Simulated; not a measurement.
# From LDA to G0W0: CaSnO3 (Megawite), part 2 of 2

Aim: the quasiparticle gap of CaSnO3 (Megawite), starting from LDA.

LDA, then G0W0 on it, plane waves, PAW. Known limits of the many-body steps: finite bands, screening cutoff and k mesh; no spin-orbit coupling in G0W0.

So far. Step 2 (Bands along the symmetry lines): Over mesh and path the gap is 2.525 eV, from k = (0.500, 0.000, 0.500) to k = Γ. The least direct gap found is 2.637 eV, at k = Γ. Step 3 (One-shot GW): Over all 8 irreducible mesh points the G0W0 gap is 4.135 eV, from k = (-0.500, 0.000, -0.500) to k = Γ. The LDA gap of this run on the mesh is 2.523 eV. The two states that bound the G0W0 gap lie that far apart at the start, so the correction of the gap is 4.135 − 2.523 = +1.612 eV.

In doubt: masses and optical values from hybrid runs of this build are listed as unsure (in some of the runs), which bears on the screening that GW takes from such a start.

## Step 4: Spin-orbit coupling in LDA

This run has two-component orbitals with spin-orbit coupling.

This step: DFT, LDA with spin-orbit coupling, plane waves, PAW.

Input file input.yaml:

```yaml
crystal:
  lattice:
    - [5.681, 0.0, 0.0]
    - [0.0, 7.906, 0.0]
    - [0.0, 0.0, 5.532]
  atoms:
    - { symbol: Ca, position: [0.0509, 0.25, 0.9869] }
    - { symbol: Ca, position: [0.9491, 0.75, 0.0131] }
    - { symbol: Ca, position: [0.4491, 0.75, 0.4869] }
    - { symbol: Ca, position: [0.5509, 0.25, 0.5131] }
    - { symbol: Sn, position: [0.5, 0.0, 0.0] }
    - { symbol: Sn, position: [0.5, 0.5, 0.0] }
    - { symbol: Sn, position: [0.0, 0.0, 0.5] }
    - { symbol: Sn, position: [0.0, 0.5, 0.5] }
    - { symbol: O, position: [0.4615, 0.25, 0.0994] }
    - { symbol: O, position: [0.5385, 0.75, 0.9006] }
    - { symbol: O, position: [0.0385, 0.75, 0.5994] }
    - { symbol: O, position: [0.9615, 0.25, 0.4006] }
    - { symbol: O, position: [0.2981, 0.0514, 0.6992] }
    - { symbol: O, position: [0.7019, 0.5514, 0.3008] }
    - { symbol: O, position: [0.2019, 0.9486, 0.1992] }
    - { symbol: O, position: [0.7981, 0.4486, 0.8008] }
    - { symbol: O, position: [0.7019, 0.9486, 0.3008] }
    - { symbol: O, position: [0.2981, 0.4486, 0.6992] }
    - { symbol: O, position: [0.7981, 0.0514, 0.8008] }
    - { symbol: O, position: [0.2019, 0.5514, 0.1992] }
kpoints:
  mp_grid: { grid: [4, 4, 4] }
  band_path:
    path:
      - [0.0, 0.0, 0.0]
      - [0.5, 0.0, 0.0]
      - [0.5, 0.5, 0.0]
      - [0.0, 0.5, 0.0]
      - [0.0, 0.0, 0.5]
      - [0.5, 0.0, 0.5]
      - [0.5, 0.5, 0.5]
      - [0.0, 0.5, 0.5]
    npoints: 1
hamiltonian:
  xc: lda
scf:
  occupations: { method: fixed }
  n_extra_bands: 20
magnetization:
  noncollinear: true
  spin_orbit: true
output:
  eigenvalues: true
```

Command:

```bash
$ dft run input.yaml --threads 24 --pin off --max-ram 82944MiB --backend cuda --events-out ev --progress --plain --runs-dir out --devices 1 --max-vram 78GiB
```

Numbers of over 12 decimals in the logs are rounded to 6 here.

The program printed:

```text
[...]
GPUs: using 1 of 1 available (devices: 1).
[...]
non-collinear run that drives no moment, with spin-orbit: no starting moment large enough to seed its density (crystal.atoms[].spin), no starting occupations that ask for one, no magnetisation constraint and no magnetic field, so the semilocal B_xc is pinned to zero
concurrent solve slots: 14 of 24 are kept, ahead of what memory takes: no pass of the eigensolver takes more rounds on 14
[...]
Crystal: 20 atoms, lattice volume = 248.464 Å³
Basis set: ecut = 420 eV, 4871 PW (Γ)
Bands: 188, of which v1, the nominal top of the filled ones, is band 168 counted from 1 (167 counted from 0)
Symmetry: 8 space group operations + 8 with time reversal
[...]
k-points: 27 of 64
Projection manifold: j_resolved (fully-relativistic pseudo-atomic orbitals)
[...]
SCF iter   1: F=—  HF=-37303.388072 eV  |F-HF|=—  |Δ(HF+E_count)|=         —  Δρ=7.32e-2  dr2=1.63e1  dr2_m=0.00e0 (ungated)  ethr=3.10e-3  |M|=0.00e0 ∫|m|=0.00e0 μB  |m|>n=0.0e0 m-floor=0.0e0 τ_xc=0.0e0  β_m=0.30  ⟨swp⟩=10.0  Hψ=12244  notcnv=0  defer=402
[...]
spin=Noncollinear: Resta preconditioning applied to the charge; magnetization (m_x, m_y, m_z) channels mix plain (no charge-response kernel on spin).
SCF iter   2: F=—  HF=-37300.033743 eV  |F-HF|=—  |Δ(HF+E_count)|=    3.35e0  Δρ=4.93e-2  dr2=7.52e0  dr2_m=0.00e0 (ungated)  ethr=3.10e-3  |M|=0.00e0 ∫|m|=0.00e0 μB  |m|>n=0.0e0 m-floor=0.0e0 τ_xc=0.0e0  β_m=0.59  ⟨swp⟩=6.0  Hψ=5787  notcnv=0  defer=402
[...]
SCF iter   4: F=—  HF=-37297.051788 eV  |F-HF|=—  |Δ(HF+E_count)|=   1.78e-1  Δρ=4.73e-3  dr2=5.37e-2  dr2_m=0.00e0 (ungated)  ethr=3.61e-4  |M|=0.00e0 ∫|m|=0.00e0 μB  |m|>n=0.0e0 m-floor=0.0e0 τ_xc=0.0e0  β_m=0.72  ⟨swp⟩=3.6  Hψ=3582  notcnv=0  defer=422
[...]
SCF 1 converged in 10 iterations: F = -37297.038676 eV  dr2 = 1.47e-8
[...]
SCF converged after 10 iterations
[...]
```

Wall time 3.5 s (1 × NVIDIA GB200 (shared by 2 runs) with 24 threads of Arm Neoverse V2, shared host); peak memory 1.5 GiB; 26 s of CPU time.

Numbers from this step:

- gap: 2.529 eV
- valence top at: U
- conduction bottom at: Γ
- least direct gap: 2.640 eV

Over mesh and listed points the gap is 2.529 eV, from k = (0.500, 0.000, 0.500) to k = Γ. The least direct gap found is 2.640 eV, at k = Γ. LDA+SOC against LDA: 2.529 − 2.525 = +0.004 eV, with the same mesh, set of files (read in its fully relativistic form for the spin-orbit run) and cutoff, and both edges at the same k points. The spin-orbit run sees mesh and listed points alone, so its gap is an upper bound: the coupling can move an edge off these points, and the change over the zone, its sign included where it is small, is not known.

## Step 5: The runs together

Each gap is the least one over the points named; times are wall times on shared hosts, not benchmarks. A G0W0 time includes the run's own self-consistent start. Runs with listed points see these and the mesh alone, so an edge that moves elsewhere is missed. Rows marked * are further runs, not shown as steps, whose inputs differ from the G0W0 step on the same start in the columns given; solver thresholds can differ too. Symmetry makes (0.500, 0.000, 0.500) and (-0.500, 0.000, -0.500) one point.

```csv
level,mesh,"files, cutoff","bands summed, screening",points,gap (eV),valence top,conduction bottom,least direct gap (eV),time
LDA,4×4×4,"soft_2 PAW, 420 eV",-,mesh and path,2.525,"(0.500, 0.000, 0.500)",Γ,2.637,3.2 s
LDA+SOC,4×4×4,"soft_2 PAW, 420 eV",-,mesh and listed points,2.529,"(0.500, 0.000, 0.500)",Γ,2.640,3.5 s
G0W0@LDA*,2×2×2,"soft_2 PAW, 420 eV","237, 42 eV",all 8 irreducible mesh points,4.253,"(-0.500, 0.000, -0.500)",Γ,4.330,3.3 s
G0W0@LDA*,2×2×2,"soft_2 PAW, 420 eV","518, 84 eV",all 8 irreducible mesh points,4.112,"(-0.500, 0.000, -0.500)",Γ,4.205,4.8 s
G0W0@LDA,2×2×2,"soft_2 PAW, 420 eV","1018, 140 eV",all 8 irreducible mesh points,4.135,"(-0.500, 0.000, -0.500)",Γ,4.228,11 s
G0W0@LDA*,2×2×2,"soft_2 PAW, 420 eV","518, 84 eV, plasmon pole",all 8 irreducible mesh points,4.166,"(-0.500, 0.000, -0.500)",Γ,4.261,5.5 s
```

## Step 6: Summary of results

| Item | Value |
| --- | --- |
| LDA gap over mesh and path | 2.525 eV, from k = (0.500, 0.000, 0.500) to k = Γ |
| G0W0@LDA gap over all 8 irreducible mesh points | 4.135 eV, from k = (-0.500, 0.000, -0.500) to k = Γ |
| LDA+SOC gap over mesh and listed points | 2.529 eV |
| GW settings | 2×2×2 mesh, 934 empty bands, screening to 140 eV |
| known limits | finite bands, screening cutoff and k mesh; no spin-orbit coupling in G0W0 |

**Reading.** Over all 8 irreducible mesh points the G0W0 gap is 4.135 eV, from k = (-0.500, 0.000, -0.500) to k = Γ. The LDA gap of this run on the mesh is 2.523 eV. The two states that bound the G0W0 gap lie that far apart at the start, so the correction of the gap is 4.135 − 2.523 = +1.612 eV. The valence state moves by 7.677 − 8.341 = −0.664 eV and the conduction state by 11.811 − 10.864 = +0.947 eV, on the run's own scale; with 237 bands the edge states move by −0.272 and +1.457 eV, so the split between the edges depends on the bands and cutoff. Both edges that LDA shows over mesh and path lie at k points where levels were corrected. Levels at other points were not corrected, so a lower G0W0 gap elsewhere in the zone is not ruled out. From 237 bands and 42 eV to 1018 bands and 140 eV the gap moves by 4.135 − 4.253 = −0.118 eV (rung by rung 4.253, 4.112, 4.135 eV); bands and screening cutoff rise together, so their parts are not told apart. The gap turns back along the series (4.253, 4.112, 4.135 eV), so no line is drawn and the limit is not known. With the plasmon pole model in place of the contour deformation model and all else as in the G0W0@LDA row with 518 bands, the gap differs by 4.166 − 4.112 = +0.054 eV. G0W0 on other starts in this series, not shown as steps and not all at these settings: 4.958 eV on HSE06 (2×2×2, soft_2 PAW, 518 bands, 84 eV) and 5.168 eV on PBE0 (2×2×2, soft_2 PAW, 518 bands, 84 eV). LDA+SOC against LDA: 2.529 − 2.525 = +0.004 eV, with the same mesh, set of files (read in its fully relativistic form for the spin-orbit run) and cutoff, and both edges at the same k points. The spin-orbit run sees mesh and listed points alone, so its gap is an upper bound: the coupling can move an edge off these points, and the change over the zone, its sign included where it is small, is not known. What spin-orbit coupling does to the G0W0 levels was not computed, so no sum with the G0W0 gap is formed. The G0W0 runs are scalar-relativistic. No pair of G0W0 runs that differ in the mesh alone is shown (2×2×2 is a supercell whose nearest images lie 11 Å apart), so the error from the mesh is not known here. G0W0@LDA runs of this series with other atomic data on the same mesh, not shown as steps, give 4.120 eV (hard PAW, 930 eV, 534 bands, screening to 84 eV; the table's row with the same empty bands and screening cutoff has 4.112 eV); where bands and cutoffs differ too, the part of the files is not isolated.

[Paths, hosts, dates, memory and timing lines, banners, echoed tables and standing remarks are left out of the program output.]

[Logs are printed without paths, hosts, clocks, repeated set-up lines and the standing remarks that a program may print on its own settings, such as how far it seeks lower states.]

[Runs of the session that timed out or met a known fault of the program may be left out.]

[Cells called generated may have been cut or substituted from an entry of the Crystallography Open Database or the Materials Project.]

[Hosts, paths, dates, database ids (printed as entryN), source tags and the programs' standing remarks are cut or masked in the printed files.]

[Where an RPA ε∞ is given, it is that of the G0W0 mesh and is not shown converged in it. Names of k-points follow the symmetry that the program found, which can be lower than the space group named. Band edges on a path are those of the sampled points; other points can move an edge, and change direct to indirect where valleys lie close.]

[Hybrid gaps are those of their k-mesh and are not shown converged in it.]
